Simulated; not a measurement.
# Angle-resolved view of trilayer T-TiS2, part 3 of 3

Aim: the bands that angle-resolved photoemission would see on trilayer T-TiS2, and the vacuum level.

DFT, PBEsol, plane-wave PAW, default files, scalar-relativistic.

So far. Step 2 (The crystal that the slab is cut from): At this lattice the functional leaves a pressure of -3.5 GPa, which narrows the bands against the functional's own equilibrium. At the Fermi level the DOS is 0.21 states/eV a cell, and on the broadened curves Ti 3d holds 53 % of the total there.

The database entry behind the starting cell is an old determination (1949), so it need not match the best structure at ambient conditions.

**4. Layer-resolved bands, DOS and potential (continued)**

Shapes are the site's partial DOS without matrix elements, which overweights lines from ligand s bands. Intensity against emission energy less the core level's binding energy, zero at the Fermi level; read off at these points; values in % of the unpolarised maximum:

| emission energy less the core level's binding energy (eV) | S K-beta | S K-beta, E along x | S K-beta, E along y | S K-beta, E along z | S L2,3 | Ti L-alpha |
| --- | --- | --- | --- | --- | --- | --- |
| -15.50 | 0.360 | 0.348 | 0.348 | 0.385 | 1.09 | 0.259 |
| -15.00 | 0.420 | 0.401 | 0.401 | 0.457 | 1.64 | 0.339 |
| -14.50 | 0.518 | 0.486 | 0.486 | 0.582 | 2.97 | 0.478 |
| -14.00 | 0.710 | 0.648 | 0.648 | 0.835 | 7.39 | 0.767 |
| -13.50 | 1.07 | 0.951 | 0.951 | 1.30 | 17.1 | 1.51 |
| -13.00 | 1.57 | 1.38 | 1.38 | 1.94 | 33.1 | 3.72 |
| -12.50 | 2.04 | 1.73 | 1.73 | 2.67 | 69.4 | 9.88 |
| -12.00 | 2.04 | 1.62 | 1.62 | 2.87 | 98.0 | 14.8 |
| -11.50 | 1.45 | 1.19 | 1.19 | 1.97 | 38.2 | 6.95 |
| -11.00 | 1.09 | 0.991 | 0.991 | 1.30 | 9.00 | 2.17 |
| -10.50 | 1.04 | 1.000 | 1.000 | 1.12 | 3.81 | 1.07 |
| -10.00 | 1.12 | 1.10 | 1.10 | 1.15 | 2.16 | 0.735 |
| -9.50 | 1.27 | 1.26 | 1.26 | 1.27 | 1.40 | 0.610 |
| -9.00 | 1.49 | 1.50 | 1.50 | 1.47 | 0.989 | 0.579 |
| -8.50 | 1.81 | 1.83 | 1.83 | 1.76 | 0.740 | 0.606 |
| -8.00 | 2.27 | 2.31 | 2.31 | 2.20 | 0.578 | 0.687 |
| -7.50 | 2.99 | 3.05 | 3.05 | 2.87 | 0.469 | 0.841 |
| -7.00 | 4.19 | 4.28 | 4.28 | 3.99 | 0.395 | 1.12 |
| -6.50 | 6.52 | 6.70 | 6.70 | 6.18 | 0.352 | 1.71 |
| -6.00 | 12.4 | 12.8 | 12.8 | 11.7 | 0.372 | 3.62 |
| -5.50 | 28.2 | 29.1 | 29.1 | 26.6 | 0.785 | 11.8 |
| -5.00 | 52.4 | 53.4 | 53.4 | 50.5 | 1.69 | 25.9 |
| -4.50 | 65.2 | 68.2 | 68.2 | 59.3 | 2.32 | 31.3 |
| -4.00 | 68.3 | 72.5 | 72.5 | 59.9 | 3.27 | 35.4 |
| -3.50 | 75.6 | 78.3 | 78.3 | 70.2 | 2.99 | 47.2 |
| -3.00 | 96.3 | 99.7 | 99.7 | 89.6 | 2.88 | 92.0 |
| -2.88 | 99.3 | 102 | 102 | 93.0 | 3.12 | 99.1 |
| -2.78 | 99.9 | 102 | 102 | 94.7 | 3.30 | 99.2 |
| -2.68 | 98.8 | 101 | 101 | 95.1 | 3.43 | 94.1 |
| -2.50 | 94.1 | 94.4 | 94.4 | 93.5 | 3.48 | 77.4 |
| -2.00 | 83.0 | 81.1 | 81.1 | 86.8 | 2.87 | 43.7 |
| -1.50 | 74.5 | 70.6 | 70.6 | 82.3 | 1.93 | 33.3 |
| -1.00 | 53.6 | 47.0 | 47.0 | 66.7 | 0.959 | 21.9 |
| -0.50 | 30.7 | 26.0 | 26.0 | 39.9 | 0.397 | 11.7 |
| 0.00 | 15.2 | 12.5 | 12.5 | 20.2 | 0.181 | 5.65 |
| 0.50 | 7.17 | 6.23 | 6.23 | 8.92 | 0.0908 | 1.78 |
| 1.00 | 4.28 | 3.91 | 3.91 | 5.00 | 0.0753 | 0.983 |

Shapes are the site's partial DOS without matrix elements, which overweights lines from ligand s bands. Emission peaks, by row:

| line | energy (eV) | height (%) |
| --- | --- | --- |
| S K-beta | -2.8 | 100 |
| S K-beta, E along x | -2.85 | 102.8 |
| S K-beta, E along y | -2.85 | 102.8 |
| S K-beta, E along z | -4.6 | 59.65 |
| S K-beta, E along z | -2.7 | 95.14 |
| S L2,3 | -12.05 | 100 |
| Ti L-alpha | -12.05 | 14.99 |
| Ti L-alpha | -2.85 | 100 |

The spectra weight each projected shell by its atomic cross section (Dirac–Hartree–Slater) and angular factor, for linear light with the analyser at 10° from the polarisation. Broadening, on top of any smearing of the DOS itself: a Gaussian of 0.2 eV and a Lorentzian of 0.2 eV plus 0.03 times the binding energy (full widths), Fermi edge at 77 K. Each atom is damped by exp[−depth/(λ cos θ)], θ = 30° from the normal, λ from the universal curve. Curves are cut 10 eV under the photon energy, above any shell that the free atom's threshold puts out of reach, or at the lower edge of the window: 10.9 eV at 21.2 eV, 15.8 eV at 60 eV, 15.8 eV at 1486.7 eV and 15.8 eV at 5950 eV. A star in tables and legends marks shells that hold the states left over by the projection (1.0 % of the filled ones), a stand-in for orbitals that the files don't project on. Dipole terms alone, which is rough above 3 keV; no background, satellites or final-state effects.

How the area divides among the shells (%):

| shell | 21.2 eV | 60 eV | 1486.7 eV | 5950 eV |
| --- | --- | --- | --- | --- |
| S 3s | 0.0 | 18.9 | 64.8 | 87.1 |
| S 3p | 78.2 | 29.9 | 29.8 | 8.3 |
| Ti 4s | 0.2 | 0.7 | 2.5 | 4.3 |
| Ti 3d | 21.6 | 50.6 | 2.7 | 0.3 |

Cross sections used, in Mb an electron:

| shell | 21.2 eV | 60 eV | 1486.7 eV | 5950 eV |
| --- | --- | --- | --- | --- |
| S 3s | - | 0.19 | 9.8e-4 | 3.4e-5 |
| S 3p | 1.1 | 0.18 | 2.5e-4 | 2.5e-6 |
| Ti 4s | 0.081 | 0.043 | 2.3e-4 | 1.0e-5 |
| Ti 3d | 2.5 | 1.2 | 9.2e-5 | 3.0e-7 |

Regions along c: top from 19.2 to 25.3 Å, middle from 12.5 to 16.7 Å.

States with weight above 0.08 nearest the zero at K of the zone, within the window kept, -5.6 to 1.7 eV (levels that the program groups as degenerate share a row):

| E (eV) | weight, total | weight, top | weight, middle |
| --- | --- | --- | --- |
| -2.65 | 2.00 | 0.37 | 0.75 |
| -2.63 | 1.00 | 0.27 | 0.05 |
| -2.37 | 2.00 | 0.65 | 0.15 |
| -2.29 | 1.00 | 0.12 | 0.45 |
| -2.15 | 2.00 | 0.38 | 0.74 |
| 1.05 | 1.00 | 0.15 | 0.66 |
| 1.08 | 1.00 | 0.44 | 0.00 |
| 1.09 | 1.00 | 0.30 | 0.34 |
| 1.49 | 2.00 | 0.42 | 0.99 |
| 1.63 | 2.00 | 0.83 | 0.12 |

States with weight above 0.08 nearest the zero at Γ of the zone, within the window kept, -5.6 to 1.7 eV (levels that the program groups as degenerate share a row):

| E (eV) | weight, total | weight, top | weight, middle |
| --- | --- | --- | --- |
| -1.12 | 1.00 | 0.28 | 0.12 |
| -0.22 | 2.00 | 0.18 | 1.25 |
| -0.08 | 1.00 | 0.20 | 0.35 |
| -0.04 | 2.00 | 0.54 | 0.01 |
| 0.05 | 2.00 | 0.37 | 0.61 |
| 0.41 | 2.00 | 0.31 | 1.30 |
| 0.43 | 2.00 | 0.89 | 0.01 |
| 0.44 | 2.00 | 0.58 | 0.68 |
| 1.05 | 1.00 | 0.26 | 0.32 |
| 1.39 | 1.00 | 0.31 | 0.07 |

States with weight above 0.08 nearest the zero at M of the zone, within the window kept, -5.6 to 1.7 eV (levels that the program groups as degenerate share a row):

| E (eV) | weight, total | weight, top | weight, middle |
| --- | --- | --- | --- |
| -1.75 | 1.00 | 0.16 | 0.53 |
| -1.48 | 1.00 | 0.30 | 0.02 |
| -1.31 | 1.00 | 0.17 | 0.40 |
| -1.22 | 1.00 | 0.18 | 0.37 |
| 0.00 | 1.00 | 0.24 | 0.40 |
| 0.14 | 1.00 | 0.36 | 0.03 |
| 0.20 | 1.00 | 0.15 | 0.48 |
| 1.49 | 1.00 | 0.14 | 0.72 |
| 1.50 | 1.00 | 0.48 | 0.00 |
| 1.50 | 1.00 | 0.35 | 0.28 |

The largest force component on a free atom is 0.113 eV/Å. The relaxation held a dispersion term that this run leaves out, so the two needn't agree; the term doesn't enter the levels. At the Fermi level the DOS is 1.37 states/eV a cell, and on the broadened curves S 3p holds 48 % of the total there.

**5. Results**

- work function: 5.85 eV
- Ti 3d centre of the filled part above −10 eV, from the plotted curve, middle: -2.96 eV

What this shows: The Fermi level of trilayer T-TiS2 lies 5.85 eV below the vacuum. At 21.2 eV the valence spectrum has its highest listed peaks within 10.5 eV at 1.7 eV (S 3p), 2.9 eV (S 3p), 4.0 eV (S 3p) and 4.7 eV (S 3p). At 1486.7 eV the valence spectrum has its highest listed peaks within 13 eV at 2.8 eV (S 3p) and 12.1 eV (S 3s). The shell named is the one with most of the intensity, cross sections included, not always the one with most states there. In the main run, from 1486.7 eV towards hard X-rays the S 3s share grows by 22 points, as its cross section falls more slowly with photon energy than those of the shells it gains on. The run has no spin polarisation and ends without a clear gap; magnetic or distorted states weren't searched for. The in-plane lattice is the parent's, not this functional's own. Small or evenly spaced maxima in the DOS and spectra can be ripples of the k-mesh.

Run times and hardware (TiS2, cutoff 420 eV), all on 2 threads of Arm Neoverse V1, shared host:

| run | level | atoms | k-mesh | dense mesh | wall time |
| --- | --- | --- | --- | --- | --- |
| SCF, fields at the nuclei and DOS | PBEsol | 3 | 12×12×6 | 12×12×8 | 7.6 s |
| relaxation of atoms | PBEsol+D3(BJ) | 9 | 6×6×1 | – | 15 s |
| SCF, states at listed k-points, fields at the nuclei and DOS | PBEsol | 9 | 12×12×1 | – | 28 s |

[Hosts, paths, dates, database ids (printed as entryN), source tags and the programs' standing remarks are cut or masked in the printed files.]

[Maps of the electrostatic potential energy from the program leave out the sawtooth potential of an applied field or a dipole correction, so their vacuum need not be flat; work functions include it.]
